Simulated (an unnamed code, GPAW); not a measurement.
**Second-order optical response of GeSe2 (model structure)**

How strongly does GeSe2 (model structure) double the frequency of light? The cell was made here by substitution or stacking, whether or not such a phase is known. The cell is first relaxed with the unnamed code.

Main program and level: GPAW 26.7.0; DFT, RPBE, plane-wave PAW (GPAW data sets), scalar-relativistic, independent-particle second-harmonic generation.

## 1. Set-up

The cell holds 3 atoms: 2 Se and 1 Ge. Cell: a = 3.773 Å, b = 3.773 Å, c = 29.880 Å, α = 90.0°, β = 90.0°, γ = 90.0°. All S replaced by Se in a single layer of GeS2. Vacuum lies along c. The height across the vacuum is the one that the program set for its solve, not the one typed.

## 2. Relaxation

The structure was built or cut out here, so it is relaxed before any spectrum is computed.

This step: DFT, RPBE, plane-wave PAW, default files, scalar-relativistic, relaxation (unnamed code).

Contents of input.yaml:

```yaml
crystal:
  lattice:
    - [3.77267815, 0.0, 0.0]
    - [0.0, 3.77267815, 0.0]
    - [0.0, 0.0, 18.80997154]
  atoms:
    - { symbol: Se, position: [0.0, 0.0, 0.58080497] }
    - { symbol: Se, position: [0.5, 0.5, 0.41919503] }
    - { symbol: Ge, position: [0.0, 0.5, 0.5] }
  periodic: [true, true, false]
kpoints:
  mp_grid: { grid: [6, 6, 1] }
scf:
  occupations: { method: fermi_dirac, width: 0.05 }
hamiltonian:
  xc: rpbe
output:
  forces: true
  stress: true
  write_density: true
  write_potential: true
  elf: true
  volumetric_format: npy
relax:
  f_tol: 0.02
  max_steps: 50
  cell: {}
```

On the command line:

```
> dft run input.yaml --threads 1 --pin off --max-ram 4096MiB --backend cpu --events-out ev --progress --plain --runs-dir out
```

Numbers of over 12 decimals in the logs are rounded to 6 here.

Log:

```text
[...]
--- Relaxed structure (3 steps of the walk, 3 accepted, 1 SCFs on fresh bases) ---
  F+E_penalty+E_count = -15251.73025689 eV   max|allowed force component| = 1.928e-4 eV/Å   (the final SCF, on the basis selected at the relaxed cell)
  cell:  # Å, volume = 423.8489 Å³
    - [3.766318, 0, 0]
    - [0, 3.766318, 0.0]
    - [0, 0.0, 29.879757]
  atoms:
    - { symbol: Se, position: [0, 0, 0.366093] }
    - { symbol: Se, position: [0.5, 0.5, 0.263430] }
    - { symbol: Ge, position: [0, 0.5, 0.314761] }
[key lines of the parts left out:]
SCF converged after 6 iterations
Free energy (F): -15251.730257 eV
Fermi energy:    -4.654195 eV
P = ½ c Tr σ = 0.0027 N/m
```

Run time: 35 s. Hardware: 1 thread of Arm Neoverse V2, shared host; peak memory 0.52 GiB.

With the open boundary the program solves in a cell lengthened to 29.9 Å along the normal; volumes below are of that cell.

Step by step:

| step | energy less that of the first step (eV) | largest force component (eV/Å) | volume (Å³) |
| --- | --- | --- | --- |
| 1 | 0.0000 | 0.1368 | 425.28 |
| 2 | -0.0010 | 0.0934 | 422.74 |
| 3 | -0.0018 | 0.0003 | 423.85 |
| 4* | -0.0018 | 0.0002 | 423.85 |

Relaxation steps marked * repeat the geometry before them on a plane-wave basis chosen anew for their cell, so energy and pressure can jump there.

The run keeps the 8 symmetry operations that it works with, so distortions that break them were not tested.

| cell as run | before | after | change |
| --- | --- | --- | --- |
| a (Å) | 3.773 | 3.766 | -0.2 % |
| b (Å) | 3.773 | 3.766 | -0.2 % |

The atoms that moved most (Å, along periodic axes as changes of fractional coordinates times the final cell, across vacuum about the mean position):

| atom | dx | dy | dz | length |
| --- | --- | --- | --- | --- |
| Se2 | 0.000 | 0.000 | -0.014 | 0.014 |
| Se1 | 0.000 | 0.000 | 0.014 | 0.014 |

The relaxed structure:

```
Se Ge
1.0
     3.76632    0.00000    0.00000
     0.00000    3.76632    0.00000
     0.00000    0.00000   29.87976
Se Ge
2 1
Direct
  0.00000 0.00000 0.36609
  0.50000 0.50000 0.26343
  0.00000 0.50000 0.31476
```

The relaxation ends with a largest force component of 1.9e-4 eV/Å.

## 3. Ground state

First the ground state: is it a metal or has it a gap?

This step: DFT, RPBE, plane-wave PAW (GPAW data sets), scalar-relativistic, ground state (GPAW 26.7.0).

The cell differs from the one that the last finished run ended in (c 29.880 → 18.810 Å).

Contents of gs.py:

```python
from ase import Atoms
from ase.dft.bandgap import bandgap
from gpaw import GPAW, PW, FermiDirac

atoms = Atoms(['Se', 'Se', 'Ge'],
              cell=[[3.766318010100, 0.000000000000, 0.000000000000],
                    [0.000000000000, 3.766318010100, 0.000000000000],
                    [0.000000000000, 0.000000000000, 18.809971540000]],
              scaled_positions=[[1.000000000000, 1.000000000000, 0.581540236700],
                                [0.500000000000, 0.500000000000, 0.418459763300],
                                [1.000000000000, 0.500000000000, 0.500000000000]],
              pbc=[True, True, False])
atoms.calc = GPAW(mode=PW(400), xc='RPBE', kpts={'size': (6, 6, 1), 'gamma': True},
                  occupations=FermiDirac(0.05), maxiter=150, txt='gs.txt')
print('energy (eV)', atoms.get_potential_energy())
print('Fermi level (eV)', atoms.calc.get_fermi_level())
print('valence electrons', atoms.calc.get_number_of_electrons())
print('gap (eV)', bandgap(atoms.calc, output=None)[0])
print('direct gap (eV)', bandgap(atoms.calc, direct=True, output=None)[0])
atoms.calc.write('gs.gpw')
```

On the command line:

```
> OMP_NUM_THREADS=1 python gs.py
```

Log:

```text
__  _  _
 | _ |_)|_||  |
 |__||  | ||/\| - 26.7.0

Versions:
  Python: 3.12.14
  ASE:    3.29.0
  Numpy:  2.5.5
  Scipy:  1.18.1
  Libxc:  7.0.0

Input parameters:
  mode=PW(ecut=400.0),
  kpts=MonkhorstPack(size=(6, 6, 1), gamma=True),
  maxiter=150,
  occupations=Occupations(name='fermi-dirac', width=0.05, fixmagmom=False),
  xc=XC(name='RPBE')

Diagonalizing LCAO Hamiltonian
Converting LCAO to pw mode
   .--------.
[...]
|         10 |         2.760 |     0.000 |
|         11 |         2.760 |     0.000 |

Gap: 0.573 eV
Transition (v -> c):
  (s=0, k=12, n=7, [0.50, 0.00, 0.00]) -> (s=0, k=0, n=8, [0.00, 0.00, 0.00])
Direct/indirect transitions are different
Direct gap: 0.819 eV
Transition at: (s=0, k=12, n=7, [0.50, 0.00, 0.00])
vacuum-level: 2.811  # V

--- standard output ---
energy (eV) -11.299212
Fermi level (eV) -1.850366
valence electrons 16.0
gap (eV) 0.573071
direct gap (eV) 0.818677
[key lines of the parts left out:]
Converged in 11 steps
Free energy:     -11.299313
dipole moment: (-26.067672, -13.847004, 0.000719)  # |e|*Ang
```

Numbers from this step:

- energy: -11.30 eV
- Fermi energy: -1.850 eV
- gap on the k-mesh: 0.5731 eV
- direct gap on the mesh: 0.8187 eV
- electrons: 16

There is a gap, 0.57 eV on this mesh (points off the mesh can give less).

## 4. Momentum matrix elements

First the matrix elements, on the mesh without point-group folding.

This step: DFT, RPBE, plane-wave PAW (GPAW data sets), scalar-relativistic, bands at fixed density, momentum matrix elements (GPAW 26.7.0).

Contents of nlo.py:

```python
from ase.dft.bandgap import bandgap
from gpaw import GPAW, FermiDirac
from gpaw.nlopt.matrixel import make_nlodata

calc = GPAW('gs.gpw').fixed_density(kpts={'size': (14, 14, 1), 'gamma': True}, nbands=27, convergence={'bands': 21},
                                    occupations=FermiDirac(0.001), symmetry={'point_group': False, 'time_reversal': True}, txt='nlo.txt')
print('gap (eV)', bandgap(calc, output=None)[0])
print('direct gap (eV)', bandgap(calc, direct=True, output=None)[0])
print('top band over the Fermi level (eV)', min(calc.get_eigenvalues(kpt=k)[20] for k in range(len(calc.get_ibz_k_points()))) - calc.get_fermi_level())
calc.write('nlo.gpw', mode='all')
make_nlodata('nlo.gpw', ni=0, nf=21).write('mml.npz')
```

On the command line:

```
> OMP_NUM_THREADS=1 python nlo.py
```

Log:

```text
Diagonalizing LCAO Hamiltonian
Converting LCAO to pw mode
convergence criteria:
- Maximum integral of absolute [eigenst]ate change: 4e-08 eV^2 / valence electron
maximum number of iterations: 150

SCF iterations
|iter     |      energy | eigst |  dens |
|iter:   1||             | +2.14 |       |
|iter:   2||             | +1.21 |       |
|iter:   3||             | +0.06 |       |
[...]
|iter:   8||             | -6.45 |       |
|iter:   9||             | -7.28 |       |
|iter:  10||             | -7.90c|       |
SCF steps: 10
  __  _  _
 | _ |_)|_||  |
[...]
Versions:
  Python: 3.12.14
  ASE:    3.29.0
  Numpy:  2.5.5
  Scipy:  1.18.1
  Libxc:  7.0.0

Input parameters:
  mode=PW(ecut=400.0),
  convergence={'bands': 21},
  gpts=array([18, 18, 90]),
  kpts=MonkhorstPack(size=(14, 14, 1), gamma=True),
  maxiter=150,
  nbands=27,
  occupations=Occupations(name='fermi-dirac', width=0.001, fixmagmom=False),
  parallel={},
  symmetry=Symmetry(point_group=False),
  xc=XC(name='RPBE')

--- standard output ---
gap (eV) 0.573071
direct gap (eV) 0.818677
top band over the Fermi level (eV) 8.458608
Calculating momentum matrix elements for spin channel 0.
```

## 5. Second-harmonic generation

χ(2) couples two photons to one and vanishes in a crystal with a centre of inversion.

This step: DFT, RPBE, plane-wave PAW (GPAW data sets), scalar-relativistic, independent-particle second-harmonic generation (GPAW 26.7.0).

Contents of shg.py:

```python
import numpy as np
from gpaw.mpi import world
from gpaw.nlopt.basic import NLOData
from gpaw.nlopt.shg import get_shg

nlodata = NLOData.load('mml.npz', comm=world)
w = np.linspace(0.05, 6, 121)
for pol in ['xxz', 'zxx']:
    x = get_shg(nlodata, freqs=w, eta=0.1, pol=pol, eshift=1.0, gauge='lg', out_name=f'shg_{pol}.npy')
    np.savetxt(f'shg_{pol}.txt', np.c_[w, x[1].real * 1e12, x[1].imag * 1e12], fmt='%.5g', header='eV, Re and Im chi(2) in pm/V')
```

On the command line:

```
> OMP_NUM_THREADS=1 python shg.py
```

Log:

```text

--- standard output ---
Calculating SHG spectrum (in 1 cores).
Calculation in the lg gauge for element xxz.

Calculating SHG spectrum (in 1 cores).
Calculation in the lg gauge for element zxx.
```

This step gave:

* largest chi(2) component at low energy: 26.13 nm pm/V
* largest chi(2) at a resonance: 286.4 nm pm/V

Table of |χ(2)(−2ω;ω,ω)| by pump photon energy; values in nm pm/V:

| pump photon energy (eV) | xxz | zxx |
| --- | --- | --- |
| 0.25 | 26.1 | 26.2 |
| 0.50 | 28.7 | 26.2 |
| 0.75 | 34.2 | 25.3 |
| 1.00 | 41.5 | 22.0 |
| 1.25 | 52.3 | 83.1 |
| 1.50 | 46.8 | 118 |
| 1.75 | 97.5 | 175 |
| 2.00 | 197 | 160 |
| 2.25 | 240 | 65.7 |
| 2.50 | 112 | 145 |
| 2.75 | 65.9 | 140 |
| 3.00 | 99.0 | 166 |
| 3.25 | 138 | 198 |
| 3.50 | 161 | 254 |
| 3.75 | 150 | 215 |
| 4.00 | 105 | 130 |
| 4.25 | 37.4 | 59.7 |
| 4.50 | 62.9 | 134 |
| 4.75 | 25.8 | 35.6 |
| 5.00 | 67.8 | 68.4 |
| 5.25 | 92.0 | 36.3 |
| 5.50 | 22.1 | 47.6 |
| 5.75 | 20.4 | 43.6 |
| 6.00 | 74.5 | 9.40 |

## 6. Shift current

The shift current is the intrinsic part of the bulk photovoltaic effect.

This step: DFT, RPBE, plane-wave PAW (GPAW data sets), scalar-relativistic, independent-particle shift current (GPAW 26.7.0).

Contents of shift.py:

```python
import numpy as np
from ase.units import Ha
from gpaw.mpi import world
from gpaw.nlopt.basic import NLOData
from gpaw.nlopt.shift import get_shift

nlodata = NLOData.load('mml.npz', comm=world)
w = np.linspace(0.0, 8, 121)
for pol in ['xxz', 'zxx']:
    x = get_shift(nlodata, freqs=w, eta=0.1, pol=pol, eshift=1.0 / Ha, Etol=0.01, out_name=f'shift_{pol}.npy')
    np.savetxt(f'shift_{pol}.txt', np.c_[w, x[1].real * 1e6], fmt='%.5g', header='eV, sigma in uA/V^2')
```

On the command line:

```
> OMP_NUM_THREADS=1 python shift.py
```

Log:

```text

--- standard output ---
Calculating shift current (in 1 cores).
Calculation for element xxz.

Calculating shift current (in 1 cores).
Calculation for element zxx.
```

Read-outs, printed or worked out from the files:

- largest shift conductivity in size: 27.06 nm uA/V²

The shift-current conductivity by photon energy; values in nm uA/V²:

| photon energy (eV) | xxz | zxx |
| --- | --- | --- |
| 0.0 | 0 | 0 |
| 0.5 | 0.00407 | -0.00160 |
| 1.0 | 0.00695 | -0.00732 |
| 1.5 | 0.00463 | -0.0438 |
| 2.0 | -0.0648 | -1.07 |
| 2.5 | -1.35 | 0.675 |
| 3.0 | 0.00462 | 0.239 |
| 3.5 | 1.40 | 0.929 |
| 4.0 | 3.39 | 0.834 |
| 4.5 | 21.7 | 4.15 |
| 5.0 | -4.16 | 3.85 |
| 5.5 | 4.33 | 5.99 |
| 6.0 | 5.83 | -1.60 |
| 6.5 | 13.4 | -3.13 |
| 7.0 | 7.07 | -1.55 |
| 7.5 | 1.45 | 1.95 |
| 8.0 | -5.41 | 0.208 |

## 7. Broadening in the shift current, 0.2 eV

Only the lines' width or shape changes, not the transitions.

Contents of shift.py:

```python
import numpy as np
from ase.units import Ha
from gpaw.mpi import world
from gpaw.nlopt.basic import NLOData
from gpaw.nlopt.shift import get_shift

nlodata = NLOData.load('mml.npz', comm=world)
w = np.linspace(0.0, 8, 121)
for pol in ['xxz', 'zxx']:
    x = get_shift(nlodata, freqs=w, eta=0.2, pol=pol, eshift=1.0 / Ha, Etol=0.01, out_name=f'shift_{pol}.npy')
    np.savetxt(f'shift_{pol}.txt', np.c_[w, x[1].real * 1e6], fmt='%.5g', header='eV, sigma in uA/V^2')
```

On the command line:

```
> OMP_NUM_THREADS=1 python shift.py
```

Log:

```text

--- standard output ---
Calculating shift current (in 1 cores).
Calculation for element xxz.

Calculating shift current (in 1 cores).
Calculation for element zxx.
```

Read-outs, printed or worked out from the files:

* largest shift conductivity in size: 11.76 nm uA/V²

Table of shift-current conductivity by photon energy; values in nm uA/V²:

| photon energy (eV) | xxz | zxx |
| --- | --- | --- |
| 0.00 | 0 | 0 |
| 0.25 | 0.00418 | -0.00122 |
| 0.50 | 0.00817 | -0.00307 |
| 0.75 | 0.0117 | -0.00657 |
| 1.00 | 0.0141 | -0.0139 |
| 1.25 | 0.0141 | -0.0311 |
| 1.50 | 0.00916 | -0.0777 |
| 1.75 | -0.00413 | -0.238 |
| 2.00 | -0.153 | -0.825 |
| 2.25 | -0.624 | -0.597 |
| 2.50 | -0.892 | 0.321 |
| 2.75 | -0.376 | 0.240 |
| 3.00 | 0.121 | 0.269 |
| 3.25 | 0.653 | 0.472 |
| 3.50 | 1.40 | 0.840 |
| 3.75 | 2.13 | 0.967 |
| 4.00 | 3.19 | 1.17 |
| 4.25 | 5.00 | 2.33 |
| 4.50 | 11.2 | 3.81 |
| 4.75 | -1.23 | 4.59 |
| 5.00 | -2.84 | 4.15 |
| 5.25 | -0.551 | 5.57 |
| 5.50 | 2.92 | 4.55 |
| 5.75 | 4.52 | 1.00 |
| 6.00 | 5.46 | -1.01 |
| 6.25 | 6.58 | -1.58 |
| 6.50 | 10.7 | -2.28 |
| 6.75 | 11.3 | -1.99 |
| 7.00 | 6.94 | -1.48 |
| 7.25 | 3.53 | -0.710 |
| 7.50 | 0.0325 | 0.264 |
| 7.75 | -3.89 | -1.01 |
| 8.00 | -3.64 | -1.83 |

## 8. Summary of results

| Item | Value |
| --- | --- |
| largest chi(2) component at low energy (second-harmonic generation, zxx, scissors 1 eV) | 26.1 nm pm/V |
| largest shift conductivity in size (shift current, scissors 1 eV) | 27.1 nm uA/V² |
| largest shift conductivity in size (broadening in the shift current, 0.2 eV, scissors 1 eV) | 11.8 nm uA/V² |

What this shows: The largest component at low energy is 26.1 nm pm/V with a scissors shift of 1 eV; the highest resonance of the components run reaches 286 nm pm/V on the program's fine grid, a height that hangs on mesh and broadening. Heights and fine structure depend on the k-mesh and the broadening typed. These are independent-particle sums without local fields or excitons; the scissors shift is typed, and χ(2) falls as the gap grows. The scripts print values over the cell's volume; the tables give them times the cell height, 1.88 nm. Besides steps told in other documents, this task had 1 step that the program refused or didn't finish; those not told in a step above aren't shown.

[Machine, clock and banner lines and Python warnings are left out of the logs.]

[Logs are printed without paths, hosts, clocks, repeated set-up lines and the standing remarks that a program may print on its own settings, such as how far it seeks lower states.]

[Hosts, paths, dates, database ids (printed as entryN), source tags and the programs' standing remarks are cut or masked in the printed files.]
